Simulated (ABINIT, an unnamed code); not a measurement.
Planning a run of ABINIT 10.8.3.22 (patched build) on KF (Carobbiite). The input:

```
acell 3*1.0 Angstrom
rprim 
  0.000000000000 2.671850000000 2.671850000000
  2.671850000000 0.000000000000 2.671850000000
  2.671850000000 2.671850000000 0.000000000000
ntypat 2
znucl 19 9
natom 2
typat 1 2
xred 
  0.000000000000 0.000000000000 0.000000000000
  0.500000000000 0.500000000000 0.500000000000
pp_dirpath "pseudos"
pseudos "K.upf, F.upf"
ecut 36
ngkpt 4 4 4
nshiftk 1
shiftk 0 0 0
kptopt 1
chksymbreak 0
istwfk *1
occopt 1
irdwfk 1
optdriver 99
bs_calctype 1
mbpt_sciss 4.138 eV
bs_loband 6
nband 12
bs_exchange_term 1
bs_coulomb_term 11
bs_coupling 0
bs_algorithm 1
bs_freq_mesh 0 16 0.1 eV
zcut 0.15 eV
ecuteps 3.6
ecutwfn 18
inclvkb 2
irdscr 1
indata_prefix "in"
outdata_prefix "out"
tmpdata_prefix "tmp"
```

```sh
abinit run.abi > log
```

How long will it take on 1 MPI rank of Intel Xeon 6975P-C (Granite Rapids), shared host, and how much memory?

It took 17 s; on shared hardware allow 8.4 s to 34 s. Peak host memory was 0.08 GiB.

The kernel grows as the square of the matrix size, and full diagonalisation as its cube.

[Paths, hosts, dates, memory and timing lines, banners, echoed tables and standing remarks are left out of the program output.]

[Logs are printed without paths, hosts, clocks, repeated set-up lines and the standing remarks that a program may print on its own settings, such as how far it seeks lower states.]

[Runs of the session that timed out or met a known fault of the program may be left out.]

[Hosts, paths, dates, database ids (printed as entryN), source tags and the programs' standing remarks are cut or masked in the printed files.]

[G0W0 gaps are taken among the corrected bands and points alone; a level outside them can change the order at an edge.]

[Where the unnamed code stands beside ABINIT at settings called matched, ABINIT's density can come from a denser mesh and the files from another edition; pairs whose starting gaps differed by over 0.03 eV were left out, so agreement reads better than it is.]
